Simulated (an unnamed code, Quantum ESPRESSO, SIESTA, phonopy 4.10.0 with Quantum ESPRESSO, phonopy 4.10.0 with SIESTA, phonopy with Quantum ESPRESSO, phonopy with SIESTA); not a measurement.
# AgI (F-43m): converging finite-displacement phonons

Aim: how the phonons of AgI (F-43m) from displaced cells move with one setting.

Calculated with Quantum ESPRESSO 7.5; DFT LDA, scalar-relativistic, plane waves, JTH PAW pseudopotentials (first level).

The database entry behind the starting cell differs from later determinations by our own check (about 0.3 % short), so it need not match the best structure at ambient conditions.

## Step 1: The starting structure

Symmetry: F-43m, No. 216, cubic system. The conventional cell has a = 6.473 Å, b = 6.473 Å, c = 6.473 Å, α = 90.00°, β = 90.00°, γ = 90.00°. Nearest to Ag lie 4 I at 2.80 Å. Nearest to I lie 4 Ag at 2.80 Å. Farther neighbours and most contacts between anions are not listed.

## Step 2: A probe with smearing

A cheap run with smearing and empty bands tells whether the crystal has a gap, which sets the smearing width and the k meshes later on.

This step: DFT LDA, scalar-relativistic, plane waves, PAW; PAW set soft_1 (unnamed code).

input.yaml

```yaml
crystal:
  lattice:
    - [-3.2365, 0.0, 3.2365]
    - [0.0, 3.2365, 3.2365]
    - [-3.2365, 3.2365, 0.0]
  atoms:
    - { symbol: Ag, position: [0.0, 0.0, 0.0] }
    - { symbol: I, position: [0.25, 0.25, 0.25] }
kpoints:
  mp_grid: { grid: [6, 6, 6] }
hamiltonian:
  xc: lda
  pseudopotentials: { kind: paw, paw: { folder: soft_1 }, xc_functional: pbe }
scf:
  occupations: { method: gaussian, width: 0.1 }
output:
  forces: true
  stress: true
  eigenvalues: true
```

Command:

```
$ dft run input.yaml --threads 2 --pin off --max-ram 5120MiB --backend cpu --events-out ev --progress --plain --runs-dir out
```

Numbers of over 12 decimals in the logs are rounded to 6 here.

Output:

```text
Engine: dft, aarch64-unknown-linux-gnu
Pseudopotentials: kind: paw
Pseudopotential: Ag, paw, valence charge 19, recommended cutoff 420 eV (normal), soft_1/Ag.paw
Pseudopotential: I, paw, valence charge 17, recommended cutoff 420 eV (normal), soft_1/I.paw
Functional definition: SPW92
  exchange = slater_x
  correlation = pw_c
Crystal: 2 atoms, lattice volume = 67.804 Å³
Basis set: ecut = 420 eV, 1363 PW (Γ)
Bands: 22, of which v1, the nominal top of the filled ones, is band 18 counted from 1 (17 counted from 0)
Symmetry: 24 space group operations
Space group: F-43m (ITA 216), of the structure as read, at distance tolerance 4.1e-5 Å
k-points: 16 of 216 (time reversal used)
Non-local potential: Ag, projectors of the file, l = 0: 3, l = 1: 2, l = 2: 2, l = 3: 1
Non-local potential: I, projectors of the file, l = 0: 2, l = 1: 2, l = 2: 2, l = 3: 1
[...]
E_ewald      = -3891.008651
  E_core_change = 1.505998  (= ΣΔE_core)
  E_smearing   = -0.000000  (= −TS)
  E_closure    = -0.000000  (closes the sum)
  Σ components = -14814.409853   (vs F -14814.409853, Δ=0.00e0)
--- Forces (eV/Å), atoms counted from 1 ---
  atom   1  Ag     0.00000000    -0.00000000     0.00000000
  atom   2  I      0.00000000     0.00000000    -0.00000000
  max |Σ_I F_I| component: 1.02e-16 eV/Å
--- Stress (GPa, compression-positive) ---
       -2.056605       0.000000       0.000000
       -0.000000      -2.056605       0.000000
        0.000000       0.000000      -2.056605
  P = ⅓ Tr σ = -2.0566 GPa (-20.566 kbar)
--- Band table (eV; the first three rows and the last of 16) ---
  k-point 0: bands = [... 14 lower, 3.5075, 6.6554, 6.6554, 6.6554, 7.7098, 12.2943, 12.2943, 12.2943]
  k-point 1: bands = [... 14 lower, 3.5019, 5.5610, 6.4619, 6.4619, 8.6544, 11.9989, 12.5778, 12.5778]
  k-point 2: bands = [... 14 lower, 3.5148, 4.2665, 6.0930, 6.0930, 9.1842, 12.7476, 12.8230, 12.8230]
  k-point 15: bands = [... 14 lower, 3.7587, 3.7611, 4.5368, 4.9377, 11.0099, 11.0237, 13.8030, 13.9396]
[key lines of the parts left out:]
SCF converged after 8 iterations
Free energy (F): -14814.409853 eV
Fermi energy:    7.187698 eV
```

The job ended after 2 s (2 threads of Arm Neoverse V1, shared host; peak memory 0.3 GiB).

Numbers from this step:

| Quantity | Value |
| --- | --- |
| pressure | -2.057 GPa |
| gap on the k-mesh | 1.054 eV |
| volume per atom | 33.90 Å³ |

A gap of 1.1 eV opens on this mesh, so the crystal is taken as an insulator; the start stands at -2.1 GPa.

## Step 3: The level's own cell, Quantum ESPRESSO LDA

A level has its own equilibrium cell, which is sought here; levels that aren't relaxed below take the first one's cell. Plane waves with JTH PAW potentials: the basis doesn't move with the atoms and converges with the cutoff.

This step: DFT LDA, scalar-relativistic, plane waves, JTH PAW pseudopotentials (Quantum ESPRESSO 7.5).

relax.py

```python
import os
import numpy as np
from ase.io import read, write
from ase.calculators.espresso import Espresso, EspressoProfile
from ase.constraints import FixSymmetry
from ase.optimize import BFGS
from ase.filters import FrechetCellFilter

def calculator(label):
    return Espresso(profile=EspressoProfile(command='mpirun -n 2 pw.x -nk 2', pseudo_dir=os.path.abspath('pseudo')), directory=label,
                    pseudopotentials={'Ag': 'Ag.upf', 'I': 'I.upf'}, kpts=(6, 6, 6),
                    input_data=dict(ecutwfc=54.0, ecutrho=270.0, occupations='smearing', smearing='gaussian', degauss=0.002, conv_thr=1e-10,
                                    mixing_beta=0.7, electron_maxstep=200, tprnfor=True, tstress=True))

atoms = read('POSCAR')
atoms.set_constraint(FixSymmetry(atoms, symprec=1e-3))
atoms.calc = calculator('relax')
opt = BFGS(FrechetCellFilter(atoms), trajectory='relax.traj')
if not opt.run(fmax=0.002, steps=80):
    raise RuntimeError('relaxation not converged')
print('cell', atoms.cell.cellpar().round(4), 'volume per atom', round(atoms.get_volume() / len(atoms), 4))
```

POSCAR

```
Ag I 
 1.0000000000000000
    -3.2364999999999999    0.0000000000000000    3.2364999999999999
     0.0000000000000000    3.2364999999999999    3.2364999999999999
    -3.2364999999999999    3.2364999999999999    0.0000000000000000
 Ag  I  
   1   1
Direct
 -0.0000000000000000  0.0000000000000000 -0.0000000000000000
  0.2500000000000000  0.2500000000000000  0.2500000000000000
```

Command:

```
$ python relax.py
```

Output:

```text
[clock times left out]
Step          Energy          fmax
BFGS:    0    -9698.130242        0.376113
BFGS:    1    -9698.135819        0.318503
BFGS:    2    -9698.148906        0.030625
BFGS:    3    -9698.149030        0.002075
BFGS:    4    -9698.149030        0.000000
cell [ 4.503  4.503  4.503 60.    60.    60.   ] volume per atom 32.2824
```

Step by step:

```tsv
step	energy less that of the first step (eV)	volume (Å³)
1	0.0000	67.80
2	-0.0056	67.26
3	-0.0187	64.33
4	-0.0188	64.58
5	-0.0188	64.56
```

```tsv
conventional cell, symmetrised	before	after	change
a (Å)	6.473	6.368	-1.6 %
b (Å)	6.473	6.368	-1.6 %
c (Å)	6.473	6.368	-1.6 %
volume (Å³/atom)	33.90	32.28	-4.8 %
```

The relaxed structure:

```
CELL_PARAMETERS angstrom
-3.18411 0.00000 3.18411
0.00000 3.18411 3.18411
-3.18411 3.18411 0.00000
ATOMIC_POSITIONS crystal
Ag 0.00000 0.00000 0.00000
I 0.25000 0.25000 0.25000
```

Numbers from this step:

```yaml
volume_per_atom: 32.28 Å³
```

The cutoff is raised for this step, since the stress converges more slowly than the forces and a low one would shrink the cell.

## Step 4: Displaced cells, Quantum ESPRESSO LDA (own cell)

At the zone centre all cells move alike, so single atoms of the unit cell are moved, by 0.02 Å along the few directions that symmetry leaves unlike. A plane-wave run of another program serves as the yardstick of the series.

forces.py

```python
import os
import numpy as np
from ase.io import read, write
from ase.calculators.espresso import Espresso, EspressoProfile
from glob import glob

def calculator(label):
    return Espresso(profile=EspressoProfile(command='mpirun -n 2 pw.x -nk 2', pseudo_dir=os.path.abspath('pseudo')), directory=label,
                    pseudopotentials={'Ag': 'Ag.upf', 'I': 'I.upf'}, kpts=(6, 6, 6),
                    input_data=dict(ecutwfc=40.0, ecutrho=200.0, occupations='smearing', smearing='gaussian', degauss=0.002, conv_thr=1e-10,
                                    mixing_beta=0.7, electron_maxstep=200, tprnfor=True, tstress=False))

forces = []
for name in sorted(glob('POSCAR-*')):
    atoms = read(name, format='vasp')
    atoms.calc = calculator(name.replace('POSCAR', 'disp'))
    forces.append(atoms.get_forces())
    print(name, 'energy', round(atoms.get_potential_energy(), 6), 'eV  largest force', round(float(abs(forces[-1]).max()), 5), 'eV/A', flush=True)
np.save('forces.npy', np.array(forces))
```

POSCAR

```
Ag I 
 1.0000000000000000
    -3.1841124999999999    0.0000000000000000    3.1841124999999999
     0.0000000000000000    3.1841125000000003    3.1841125000000003
    -3.1841125000000003    3.1841125000000008    0.0000000000000000
 Ag  I  
   1   1
Direct
 -0.0000000000000000  0.0000000000000000 -0.0000000000000000
  0.2500000000000000  0.2500000000000000  0.2500000000000000
```

displace.py

```python
import phonopy
from phonopy.interface.calculator import read_crystal_structure, write_supercells_with_displacements

cell, info = read_crystal_structure('POSCAR', interface_mode='vasp')
ph = phonopy.Phonopy(cell, supercell_matrix=[1, 1, 1], primitive_matrix='P')
ph.generate_displacements(distance=0.02)
write_supercells_with_displacements('vasp', ph.supercell, ph.supercells_with_displacements)
ph.save('phonopy_disp.yaml')
print(len(ph.supercells_with_displacements), 'displaced supercells of', len(ph.supercell), 'atoms')
```

Command:

```
$ python displace.py
$ python forces.py
```

Output:

```text
POSCAR-001 energy -9698.142222 eV  largest force 0.0436 eV/A
POSCAR-002 energy -9698.142222 eV  largest force 0.04363 eV/A
```

The largest force component is 0.044 eV/Å. The forces are taken at 40 Ry, well under the cutoff of the relaxation, so they carry a larger basis error.

## Step 5: Force constants by phonopy, Quantum ESPRESSO LDA (own cell)

Forces over shifts give the constants, symmetry fills in the rest, and the drift of the forces is removed so that the acoustic modes vanish at Γ.

phonons.py

```python
import numpy as np
import phonopy

ph = phonopy.load('phonopy_disp.yaml', produce_fc=False, is_nac=False)
f = np.load('forces.npy')
ph.forces = f - f.mean(axis=1, keepdims=True)
ph.produce_force_constants()
ph.symmetrize_force_constants()
ph.run_qpoints([[0, 0, 0]])
print('THz', np.round(ph.qpoints.frequencies[0], 3))
ph.set_irreps([0, 0, 0], degeneracy_tolerance=0.05)
ph.show_irreps()
```

Command:

```
$ python phonons.py
```

Output:

```text
THz [-0.    -0.     0.     3.595  3.595  3.595]

-------------------------------
  Irreducible representations
-------------------------------
q-point: [0. 0. 0.]
Point group: -43m
Point group at q-point: -43m

Original rotation matrices:

     1         2         3         4         5         6
 --------  --------  --------  --------  --------  --------
  1  0  0  -1 -1 -1   0  1  0   0  0  1   0  0  1   1  0  0
  0  1  0   0  0  1   1  0  0  -1 -1 -1  -1 -1 -1   0  1  0
  0  0  1   1  0  0  -1 -1 -1   0  1  0   1  0  0  -1 -1 -1

     7         8         9        10        11        12
 --------  --------  --------  --------  --------  --------
 -1 -1 -1   0  1  0   0  0  1   1  0  0  -1 -1 -1   0  1  0
  0  0  1   1  0  0   0  1  0   0  0  1   1  0  0  -1 -1 -1
  0  1  0   0  0  1  -1 -1 -1   0  1  0   0  0  1   1  0  0

    13        14        15        16        17        18
 --------  --------  --------  --------  --------  --------
  1  0  0  -1 -1 -1   0  1  0   0  0  1  -1 -1 -1   0  1  0
 -1 -1 -1   0  1  0   0  0  1   1  0  0   0  1  0   0  0  1
  0  1  0   0  0  1   1  0  0  -1 -1 -1   1  0  0  -1 -1 -1

    19        20        21        22        23        24
 --------  --------  --------  --------  --------  --------
  0  0  1   1  0  0   0  1  0   0  0  1   1  0  0  -1 -1 -1
  1  0  0  -1 -1 -1  -1 -1 -1   0  1  0   0  0  1   1  0  0
  0  1  0   0  0  1   0  0  1   1  0  0  -1 -1 -1   0  1  0

Transformation matrix:

-0.500  0.000 -0.500
 0.000  0.500  0.500
 0.500  0.500  0.000

Rotation matrices after transformation matrix:

     E        S4        C2        S4        C2        sgd
 --------  --------  --------  --------  --------  --------
  1  0  0   0  1  0  -1  0  0   0 -1  0   1  0  0   0  1  0
  0  1  0  -1  0  0   0 -1  0   1  0  0   0 -1  0   1  0  0
  0  0  1   0  0 -1   0  0  1   0  0 -1   0  0 -1   0  0  1

    C2        sgd       C3        sgd       C3        S4
 --------  --------  --------  --------  --------  --------
 -1  0  0   0 -1  0   0  0  1   0  0 -1   0  0  1   0  0 -1
  0  1  0  -1  0  0   1  0  0   0  1  0  -1  0  0   0 -1  0
  0  0 -1   0  0  1   0  1  0  -1  0  0   0 -1  0   1  0  0

    C3        sgd       C3        S4        C3        S4
 --------  --------  --------  --------  --------  --------
  0  0 -1   0  0  1   0  0 -1   0  0  1   0  1  0  -1  0  0
  1  0  0   0  1  0  -1  0  0   0 -1  0   0  0  1   0  0 -1
  0 -1  0   1  0  0   0  1  0  -1  0  0   1  0  0   0  1  0

    C3        sgd       C3        sgd       C3        S4
 --------  --------  --------  --------  --------  --------
  0 -1  0   1  0  0   0 -1  0   1  0  0   0  1  0  -1  0  0
  0  0  1   0  0 -1   0  0 -1   0  0  1   0  0 -1   0  0  1
 -1  0  0   0 -1  0   1  0  0   0  1  0  -1  0  0   0 -1  0

Character table:

  1 (  -0.000): T2
    ( 3,   0.0) ( 1, 180.0) ( 1, 180.0) ( 1, 180.0) ( 1, 180.0) ( 1,   0.0)
    ( 1, 180.0) ( 1,   0.0) ( 0,   0.0) ( 1,   0.0) ( 0,   0.0) ( 1, 180.0)
    ( 0,   0.0) ( 1,   0.0) ( 0,   0.0) ( 1, 180.0) ( 0,   0.0) ( 1, 180.0)
    ( 0,   0.0) ( 1,   0.0) ( 0,   0.0) ( 1,   0.0) ( 0,   0.0) ( 1, 180.0)

  4 (   3.595): T2
    ( 3,   0.0) ( 1, 180.0) ( 1, 180.0) ( 1, 180.0) ( 1, 180.0) ( 1,   0.0)
    ( 1, 180.0) ( 1,   0.0) ( 0,   0.0) ( 1,   0.0) ( 0,   0.0) ( 1, 180.0)
    ( 0,   0.0) ( 1,   0.0) ( 0,   0.0) ( 1, 180.0) ( 0,   0.0) ( 1, 180.0)
    ( 0,   0.0) ( 1,   0.0) ( 0,   0.0) ( 1,   0.0) ( 0,   0.0) ( 1, 180.0)
```

Worked out from the results:

```
highest optical zone-centre mode (no LO-TO term) : 119.9 cm⁻¹
lowest optical zone-centre mode                  : 119.9 cm⁻¹
```

No LO-TO term; unit eigenvectors of the mass-weighted matrix. The modes at Γ (shares of kinetic energy by element, %):

```tsv
mode	frequency (cm⁻¹)	symmetry	Ag %	I %
1	0.0	T2	46	54
2	0.0	T2	46	54
3	0.0	T2	46	54
4	119.9	T2	54	46
5	119.9	T2	54	46
6	119.9	T2	54	46
```

Displacements in mode 4 (119.9 cm⁻¹), the largest set to 1:
```
Ag1  0.00  0.00  1.00
I2   0.00  0.00 -0.85
```

The lowest optical mode at Γ lies at 120 cm⁻¹.

## Step 6: Forces on displaced atoms, k mesh 8×8×8

Forces are sums over the zone, so the k mesh is scanned at a fixed cell. Strictly confined atomic orbitals (SZ) keep the basis small; forces then carry an error of the basis and a ripple from the real-space grid.

This step: DFT LDA, numerical atomic orbitals (SZ), PseudoDojo norm-conserving pseudopotentials converted to PSML (SIESTA 5.4.2).

forces.py

```python
import os
import numpy as np
from ase.io import read, write
from ase.units import Rydberg
from ase.calculators.siesta import Siesta
from ase.calculators.siesta.parameters import Species
from glob import glob

def calculator(label):
    return Siesta(label='siesta', directory=label, command='mpirun -n 2 siesta < PREFIX.fdf > PREFIX.out', xc='PW92', basis_set='SZ',
                  energy_shift=0.002 * Rydberg, mesh_cutoff=800 * Rydberg, spin='non-polarized', pseudo_path=os.path.abspath('pseudo'), symlink_pseudos=True,
                  species=[Species(symbol=e, basis_set='SZ', pseudopotential=e + '.psml') for e in ['Ag', 'I']],
                  fdf_arguments={'kgrid.MonkhorstPack': ['8 0 0 0.0', '0 8 0 0.0', '0 0 8 0.0'], 'SCF.DM.Tolerance': 1e-6, 'MaxSCFIterations': 200, 'SCF.MustConverge': True,
                                 'ElectronicTemperature': '0.01 eV', 'SCF.Mixer.Weight': 0.2, 'SCF.Mixer.History': 8, 'Diag.ParallelOverK': True,
                                 'Grid.CellSampling': ['0.5 0.5 0.0', '0.5 0.0 0.5', '0.0 0.5 0.5']})

forces = []
for name in sorted(glob('POSCAR-*')):
    atoms = read(name, format='vasp')
    atoms.calc = calculator(name.replace('POSCAR', 'disp'))
    forces.append(atoms.get_forces())
    print(name, 'energy', round(atoms.get_potential_energy(), 6), 'eV  largest force', round(float(abs(forces[-1]).max()), 5), 'eV/A', flush=True)
np.save('forces.npy', np.array(forces))
```

POSCAR is that of step 4.

displace.py is that of step 4.

Command:

```
$ python displace.py
$ python forces.py
```

Output:

```text
POSCAR-001 energy -4569.420696 eV  largest force 0.05664 eV/A
POSCAR-002 energy -4569.420696 eV  largest force 0.05661 eV/A
```

The largest force component is 0.057 eV/Å.

## Step 7: From forces to phonons, k mesh 8×8×8

phonons.py is that of step 5.

Command:

```
$ python phonons.py
```

Output:

```text
THz [-0.     0.     0.     4.095  4.095  4.095]

-------------------------------
  Irreducible representations
-------------------------------
q-point: [0. 0. 0.]
Point group: -43m
Point group at q-point: -43m

Original rotation matrices:

     1         2         3         4         5         6
 --------  --------  --------  --------  --------  --------
  1  0  0  -1 -1 -1   0  1  0   0  0  1   0  0  1   1  0  0
  0  1  0   0  0  1   1  0  0  -1 -1 -1  -1 -1 -1   0  1  0
  0  0  1   1  0  0  -1 -1 -1   0  1  0   1  0  0  -1 -1 -1

     7         8         9        10        11        12
 --------  --------  --------  --------  --------  --------
[...]
13        14        15        16        17        18
 --------  --------  --------  --------  --------  --------
[...]
19        20        21        22        23        24
[...]
Transformation matrix:

-0.500  0.000 -0.500
 0.000  0.500  0.500
 0.500  0.500  0.000

Rotation matrices after transformation matrix:

     E        S4        C2        S4        C2        sgd
[...]
C2        sgd       C3        sgd       C3        S4
[...]
C3        sgd       C3        S4        C3        S4
 --------  --------  --------  --------  --------  --------
[...]
C3        sgd       C3        sgd       C3        S4
 --------  --------  --------  --------  --------  --------
[...]
0  0  1   0  0 -1   0  0 -1   0  0  1   0  0 -1   0  0  1
 -1  0  0   0 -1  0   1  0  0   0  1  0  -1  0  0   0 -1  0

Character table:

  1 (  -0.000): T2
    ( 3,   0.0) ( 1, 180.0) ( 1, 180.0) ( 1, 180.0) ( 1, 180.0) ( 1,   0.0)
    ( 1, 180.0) ( 1,   0.0) ( 0,   0.0) ( 1,   0.0) ( 0,   0.0) ( 1, 180.0)
    ( 0,   0.0) ( 1,   0.0) ( 0,   0.0) ( 1, 180.0) ( 0,   0.0) ( 1, 180.0)
[...]
4 (   4.095): T2
[...]
( 0,   0.0) ( 1,   0.0) ( 0,   0.0) ( 1, 180.0) ( 0,   0.0) ( 1, 180.0)
    ( 0,   0.0) ( 1,   0.0) ( 0,   0.0) ( 1,   0.0) ( 0,   0.0) ( 1, 180.0)
```

The highest optical mode goes from 120 cm⁻¹ in the first run to 137 cm⁻¹ in the same cell.

## Step 8: Side by side: Quantum ESPRESSO LDA JTH PAW 40 (own cell) and SIESTA LDA SZ, k 8x8x8

Both runs label their modes, so like is set beside like.

Numbers from this step:

```yaml
root_mean_square_difference: 16.65 cm⁻¹
largest_difference: 16.65 cm⁻¹
```

Optical modes, paired by symmetry label. Frequencies side by side, by row:

```tsv
q (reciprocal lattice)	mode	Quantum ESPRESSO LDA JTH PAW 40 (own cell) (cm⁻¹)	SIESTA LDA SZ, k 8x8x8 (cm⁻¹)
0 0 0	4	119.9	136.6
0 0 0	5	119.9	136.6
0 0 0	6	119.9	136.6
```

The largest difference on the solved modes is 16.6 cm⁻¹, 14 % of the first level's highest frequency, on a mode that goes from 120 to 137 cm⁻¹.

## Step 9: Forces on displaced atoms, k mesh 2×2×2

forces.py: that of step 6 with these lines changed.

```diff
@@ -12,3 +12,3 @@
                   species=[Species(symbol=e, basis_set='SZ', pseudopotential=e + '.psml') for e in ['Ag', 'I']],
-                  fdf_arguments={'kgrid.MonkhorstPack': ['8 0 0 0.0', '0 8 0 0.0', '0 0 8 0.0'], 'SCF.DM.Tolerance': 1e-6, 'MaxSCFIterations': 200, 'SCF.MustConverge': True,
+                  fdf_arguments={'kgrid.MonkhorstPack': ['2 0 0 0.0', '0 2 0 0.0', '0 0 2 0.0'], 'SCF.DM.Tolerance': 1e-6, 'MaxSCFIterations': 200, 'SCF.MustConverge': True,
                                  'ElectronicTemperature': '0.01 eV', 'SCF.Mixer.Weight': 0.2, 'SCF.Mixer.History': 8, 'Diag.ParallelOverK': True,
```

POSCAR is that of step 6.

displace.py is that of step 6.

Command:

```
$ python displace.py
$ python forces.py
```

Output:

```text
POSCAR-001 energy -4568.830223 eV  largest force 0.05557 eV/A
POSCAR-002 energy -4568.830224 eV  largest force 0.05548 eV/A
```

The largest force component is 0.056 eV/Å.

[end of part 1 of 2]

[Host names and launcher messages were left out of these logs when they were recorded.]

[Logs are printed without paths, hosts, clocks, repeated set-up lines and the standing remarks that a program may print on its own settings, such as how far it seeks lower states.]

[Hosts, paths, dates, database ids (printed as entryN), source tags and the programs' standing remarks are cut or masked in the printed files.]
